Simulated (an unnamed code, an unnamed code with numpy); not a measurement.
# Band extrema and thermoelectric coefficients of ZrO2, part 3 of 3

Aim: where do the bands of ZrO2 have their extrema, how heavy are electrons and holes, and what Seebeck coefficient follows?

unnamed code; DFT PBEsol, scalar-relativistic, plane waves, PAW; PAW set soft_1.

So far. Step 5 (Bands over the whole zone): The path shows an indirect gap of 4.15 eV (valence top between Y and Γ, conduction bottom at Γ). The least direct gap is 4.33 eV. Step 8 (Effective masses): The refined gap is 4.147 eV, 31 meV under the value on the ground-state mesh, which misses an extremum.

### 9. Boltzmann transport at constant relaxation time

Boltzmann transport with one relaxation time: doping only moves the chemical potential, and τ drops out of the Seebeck and Hall coefficients.

This step: DFT PBEsol, scalar-relativistic, plane waves, PAW; PAW set soft_1 (unnamed code with numpy post-processing).

This step gave:

* hole density-of-states mass at 300 K: 4.35 m_e, all valleys
* electron density-of-states mass at 300 K: 2.83 m_e, all valleys; rough where light
* gap used: 4.147 eV

Rigid bands, constant relaxation time; rows that the mesh does not resolve are left out. Transport, by row, the first 40 of 48 rows:

```tsv
T (K)	doping (cm^-3, + holes)	mu - E_VBM (eV)	S x (uV/K)	S y (uV/K)	S z (uV/K)	sigma/tau x (1/(Ω m s))	sigma/tau y (1/(Ω m s))	sigma/tau z (1/(Ω m s))	kappa_e/tau x (W/(m K s))	kappa_e/tau y (W/(m K s))	kappa_e/tau z (W/(m K s))	S² sigma/tau x (W/(m K² s))	S² sigma/tau y (W/(m K² s))	S² sigma/tau z (W/(m K² s))	R_H, B along z (cm³/C)	Lorenz number (1e-8 V²/K²)	conductivity mass (m_e)	minority/majority carriers	mean S with tau ~ 1/DOS (uV/K)
300	-1.00e21	4.223	-183.9	-236.5	-130.3	8.95e18	6.74e18	1.01e19	5.58e13	4.42e13	5.96e13	3.03e11	3.77e11	1.72e11	-0.00411	2.06	3.27	2.60e-72	-46.3
300	-3.00e20	4.181	-245.8	-315.2	-195.2	2.90e18	1.82e18	3.96e18	2.34e13	1.66e13	2.37e13	1.75e11	1.80e11	1.51e11	-0.0138	2.44	2.92	4.50e-71	-85.9
300	-1.00e20	4.147	-309.6	-384.5	-269.8	1.04e18	5.90e17	1.48e18	9.28e12	6.44e12	8.95e12	9.97e10	8.73e10	1.08e11	-0.0441	2.64	2.72	5.00e-70	-157.4
300	-3.00e19	4.113	-397.4	-473.8	-364.4	3.26e17	1.77e17	4.66e17	2.99e12	2.06e12	2.82e12	5.14e10	3.96e10	6.19e10	-0.153	2.71	2.62	6.10e-69	-251.6
300	-1.00e19	4.084	-486.8	-563.6	-456.2	1.10e17	5.89e16	1.58e17	1.02e12	7.02e11	9.56e11	2.61e10	1.87e10	3.28e10	-0.467	2.73	2.59	5.70e-68	-343.3
300	-3.00e18	4.052	-588.6	-665.5	-558.9	3.32e16	1.77e16	4.75e16	3.08e11	2.12e11	2.88e11	1.15e10	7.82e9	1.48e10	-1.56	2.74	2.58	6.40e-67	-445.9
300	-1.00e18	4.024	-682.7	-759.7	-653.2	1.11e16	5.89e15	1.58e16	1.03e11	7.08e10	9.62e10	5.17e9	3.40e9	6.77e9	-4.7	2.74	2.57	5.80e-66	-540.3
300	-1.00e17	3.964	-880.9	-957.9	-851.5	1.11e15	5.89e14	1.59e15	1.03e10	7.09e9	9.63e9	8.62e8	5.40e8	1.15e9	-47.1	2.74	2.57	5.80e-64	-738.6
300	1.00e17	0.1999	889.9	840.2	865.6	9.10e14	3.03e15	9.62e14	6.87e9	1.52e10	5.17e9	7.21e8	2.14e9	7.21e8	52.5	1.85	1.72	5.80e-64	800.4
300	1.00e18	0.1403	691.6	641.8	667.2	9.11e15	3.03e16	9.62e15	6.87e10	1.52e11	5.17e10	4.36e9	1.25e10	4.28e9	5.24	1.85	1.72	5.80e-66	602
300	3.00e18	0.1118	597.1	547.3	572.5	2.73e16	9.09e16	2.89e16	2.06e11	4.57e11	1.55e11	9.74e9	2.72e10	9.47e9	1.75	1.85	1.72	6.40e-67	507.5
300	1.00e19	0.0803	493.9	443.9	469	9.12e16	3.02e17	9.64e16	6.88e11	1.53e12	5.18e11	2.23e10	5.96e10	2.12e10	0.523	1.86	1.73	5.70e-68	404.4
300	3.00e19	0.0509	400.8	350.1	374.9	2.75e17	9.02e17	2.90e17	2.07e12	4.59e12	1.56e12	4.42e10	1.11e11	4.08e10	0.174	1.87	1.73	6.00e-69	311.4
300	1.00e20	0.0162	301.9	249.7	273	9.33e17	2.95e18	9.75e17	6.99e12	1.54e13	5.30e12	8.51e10	1.84e11	7.27e10	0.0513	1.9	1.74	4.70e-70	212.8
300	3.00e20	-0.0221	217.4	164.2	183.9	2.97e18	8.37e18	2.96e18	2.21e13	4.75e13	1.66e13	1.41e11	2.26e11	1.00e11	0.0165	2.01	1.77	3.60e-71	129.5
300	1.00e21	-0.0829	138.2	93.6	100.7	1.15e19	2.35e19	9.46e18	8.88e13	1.61e14	5.82e13	2.20e11	2.05e11	9.60e10	0.00457	2.31	1.9	1.00e-72	46.7
600	-1.00e21	4.174	-244.1	-291	-210.7	8.01e18	8.21e18	7.33e18	6.62e13	7.34e13	6.57e13	4.77e11	6.95e11	3.25e11	-0.00342	1.45	3.59	5.80e-36	-151.1
600	-3.00e20	4.105	-341.9	-394.2	-303.8	2.48e18	2.38e18	2.43e18	2.17e13	2.24e13	2.17e13	2.90e11	3.70e11	2.24e11	-0.0117	1.5	3.48	7.40e-35	-225.9
600	-1.00e20	4.046	-433.8	-488.2	-394.5	8.36e17	7.86e17	8.38e17	7.51e12	7.57e12	7.49e12	1.57e11	1.87e11	1.30e11	-0.0353	1.53	3.44	6.90e-34	-311.1
600	-3.00e19	3.983	-536.4	-591.7	-496.7	2.52e17	2.35e17	2.55e17	2.29e12	2.28e12	2.28e12	7.24e10	8.23e10	6.28e10	-0.118	1.54	3.42	7.80e-33	-411.4
600	-1.00e19	3.926	-630.7	-686.3	-590.9	8.41e16	7.83e16	8.52e16	7.66e11	7.63e11	7.63e11	3.34e10	3.69e10	2.98e10	-0.355	1.54	3.42	7.10e-32	-505.1
600	-3.00e18	3.864	-734.3	-790	-694.5	2.52e16	2.35e16	2.56e16	2.30e11	2.29e11	2.29e11	1.36e10	1.46e10	1.23e10	-1.18	1.54	3.41	7.80e-31	-608.5
600	-1.00e18	3.807	-828.9	-884.6	-789.2	8.41e15	7.82e15	8.53e15	7.68e10	7.63e10	7.64e10	5.78e9	6.12e9	5.31e9	-3.55	1.54	3.41	7.10e-30	-703.1
600	-1.00e17	3.688	-1027	-1083	-987.6	8.41e14	7.82e14	8.54e14	7.68e9	7.63e9	7.64e9	8.88e8	9.18e8	8.32e8	-35.5	1.54	3.41	7.10e-28	-901.5
600	1.00e17	0.4553	1012	946.5	958.3	1.10e15	2.23e15	8.23e14	1.38e10	2.25e10	8.26e9	1.12e9	2.00e9	7.56e8	43.3	1.79	2.04	7.10e-28	887.5
600	1.00e18	0.3362	813.3	748.1	759.9	1.10e16	2.23e16	8.23e15	1.38e11	2.25e11	8.26e10	7.25e9	1.25e10	4.75e9	4.33	1.79	2.04	7.10e-30	689.1
600	3.00e18	0.2793	718.7	653.5	665.3	3.29e16	6.68e16	2.47e16	4.14e11	6.75e11	2.48e11	1.70e10	2.85e10	1.09e10	1.44	1.79	2.04	7.80e-31	594.4
600	1.00e19	0.2169	615	549.9	561.6	1.10e17	2.23e17	8.22e16	1.38e12	2.25e12	8.26e11	4.15e10	6.73e10	2.59e10	0.433	1.79	2.04	7.00e-32	490.8
600	3.00e19	0.1596	520.7	455.8	467.3	3.30e17	6.65e17	2.46e17	4.14e12	6.73e12	2.48e12	8.93e10	1.38e11	5.37e10	0.144	1.79	2.04	7.70e-33	396.5
600	1.00e20	0.0955	418	353.8	364.6	1.10e18	2.19e18	8.15e17	1.38e13	2.23e13	8.25e12	1.93e11	2.74e11	1.08e11	0.0429	1.8	2.06	6.70e-34	294.1
600	3.00e20	0.0337	326.2	264.2	273.2	3.36e18	6.34e18	2.40e18	4.11e13	6.57e13	2.46e13	3.58e11	4.43e11	1.79e11	0.0141	1.81	2.1	6.80e-35	202.9
600	1.00e21	-0.0437	231.2	176.5	180.6	1.16e19	1.90e19	7.41e18	1.33e14	2.02e14	7.97e13	6.20e11	5.92e11	2.42e11	0.00399	1.82	2.22	4.50e-36	110
900	-1.00e21	4.112	-274.8	-309.7	-255.1	7.00e18	8.50e18	5.85e18	7.19e13	8.22e13	6.94e13	5.29e11	8.16e11	3.81e11	-0.00232	1.16	3.96	1.40e-23	-217.9
900	-3.00e20	4.012	-377.5	-414.6	-355.1	2.14e18	2.52e18	1.85e18	2.20e13	2.46e13	2.15e13	3.06e11	4.34e11	2.33e11	-0.00814	1.16	3.89	1.70e-22	-308.5
900	-1.00e20	3.925	-471.7	-509.6	-448.5	7.19e17	8.39e17	6.25e17	7.39e12	8.20e12	7.25e12	1.60e11	2.18e11	1.26e11	-0.0248	1.16	3.87	1.50e-21	-398.9
900	-3.00e19	3.831	-575.3	-613.4	-551.8	2.16e17	2.51e17	1.89e17	2.22e12	2.46e12	2.18e12	7.16e10	9.45e10	5.75e10	-0.083	1.16	3.86	1.70e-20	-501.2
900	-1.00e19	3.746	-670	-708.1	-646.4	7.21e16	8.37e16	6.30e16	7.41e11	8.21e11	7.28e11	3.24e10	4.20e10	2.63e10	-0.249	1.16	3.86	1.50e-19	-595.4
900	-3.00e18	3.653	-773.7	-811.9	-750.1	2.16e16	2.51e16	1.89e16	2.22e11	2.46e11	2.19e11	1.30e10	1.66e10	1.06e10	-0.831	1.16	3.86	1.70e-18	-699
900	-1.00e18	3.567	-868.4	-906.5	-844.7	7.22e15	8.37e15	6.30e15	7.42e10	8.21e10	7.29e10	5.44e9	6.88e9	4.50e9	-2.49	1.16	3.86	1.60e-17	-793.6
900	-1.00e17	3.389	-1067	-1105	-1043	7.22e14	8.37e14	6.30e14	7.42e9	8.21e9	7.29e9	8.21e8	1.02e9	6.86e8	-24.9	1.16	3.86	1.60e-15	-992
```

Mean of the diagonal. The Seebeck coefficient by p-type doping:

```tsv
p-type doping (cm^-3)	300 K (μV/K)	600 K (μV/K)	900 K (μV/K)
1.0e17	865	972	1032
1.0e18	667	774	834
3.0e18	572	679	739
1.0e19	469	576	635
3.0e19	375	481	541
1.0e20	275	379	438
3.0e20	188	288	345
1.0e21	111	196	246
```

The density of states has structure finer than the step of the table below, so its rows give means over 0.25 eV, whole bins alone (the curve runs from -1.5 to 5.62 eV). Peaks (eV: height): -1.260: 15.9, -0.380: 19.4, 4.500: 10.9, 4.940: 12.6.

Density of states against energy, zero at the valence-band maximum; means over each step:

```tsv
energy (eV)	density of states (states/eV/cell)
-1.25	12.8
-1.00	11.9
-0.75	11.2
-0.50	15.6
-0.25	10.3
0.00	0.911
0.25	0
0.50	0
0.75	0
1.00	0
1.25	0
1.50	0
1.75	0
2.00	0
2.25	0
2.50	0
2.75	0
3.00	0
3.25	0
3.50	0
3.75	0
4.00	0.00290
4.25	5.26
4.50	9.81
4.75	8.74
5.00	9.94
5.25	4.39
```

Settings: bands on 6×12×8 points, 909 star functions (5 a point), sums on 33×77×48; no shift of the gap.

The thermal density-of-states mass of electrons, 2.8 mₑ, differs from 1.8 mₑ from the curvature and the valley count: higher valleys or non-parabolic bands add states within kT.

### 10. What came out

```
gap                                                      : 4.147 eV, indirect
valence-band maximum                                     : Γ–Y at 0.78
conduction-band minimum                                  : Γ
electron masses (mₑ)                                     : 1.06, 1.47, 3.6
hole masses (mₑ)                                         : 1.27, 3.22, 4.48
hole valleys                                             : 2
Seebeck coefficient at 300 K, n-type 1e19 cm⁻³ (x, y, z) : -487, -564, -456 µV/K
Seebeck coefficient at 300 K, p-type 1e19 cm⁻³ (x, y, z) : 494, 444, 469 µV/K
```

ZrO2 has an indirect gap of 4.15 eV at this level, from Γ–Y at 0.78 to Γ, with conductivity masses of 1.6 mₑ (from the curvature) for electrons and 2.3 mₑ for holes. The thermal electron mass at 300 K is 2.6 mₑ, far from the curvature value, so the band is not a simple parabola over kT or further valleys take part. The conduction valley is strongly anisotropic: its heaviest mass is 3.4 times its lightest. A second conduction valley lies only 0.093 eV higher and fills at high doping or temperature. At 1e20 cm⁻³ and 300 K the power factor over τ is larger for holes, by a factor of 1.2; equal relaxation times are assumed, which favours heavy bands. Between 1e17 and 1e18 cm⁻³ the Seebeck coefficient of holes falls by 198 µV/K, the (k/e) ln 10 = 198 µV/K a decade of a non-degenerate gas. At 300 K and 1e18 cm⁻³ the electrons give a Lorenz number of 2.74e-8 V²/K², against 1.86e-8 for one parabolic band: non-parabolic or further bands raise it, and so does an edge that the interpolation resolves poorly, so the value is rough. Semilocal functionals usually give gaps that are too small, and light masses that are too light along with them. Spin–orbit coupling is left out, which can shift and split bands of the heavier elements. The PAW files were made for PBE, whichever functional acts on the valence electrons.

Wall times in the study that this comes from, which may hold more runs than are used here (unnamed code, PBEsol, ZrO2, 12 atoms, k-mesh 4×6×4, cutoff 600 eV), all on 4 threads of Arm Neoverse V1, shared host:

| run | dense mesh | runs | wall time |
| --- | --- | --- | --- |
| SCF | – | 1 | 10 s |
| cell relaxation | – | 2 | 41 to 71 s each |
| SCF, dense-mesh levels and bands, from a saved state | 6×12×8 | 1 | 50 s |
| SCF and states at listed k-points, from a saved state | – | 3 | 20 to 55 s each |

Each time is that of one step. Some steps read the files of earlier runs, which need not all be listed here.

[Launcher and loader lines and one remark on files are left out of these logs.]

[Logs are printed without paths, hosts, clocks, repeated set-up lines and the standing remarks that a program may print on its own settings, such as how far it seeks lower states.]

[Hosts, paths, dates, database ids (printed as entryN), source tags and the programs' standing remarks are cut or masked in the printed files.]
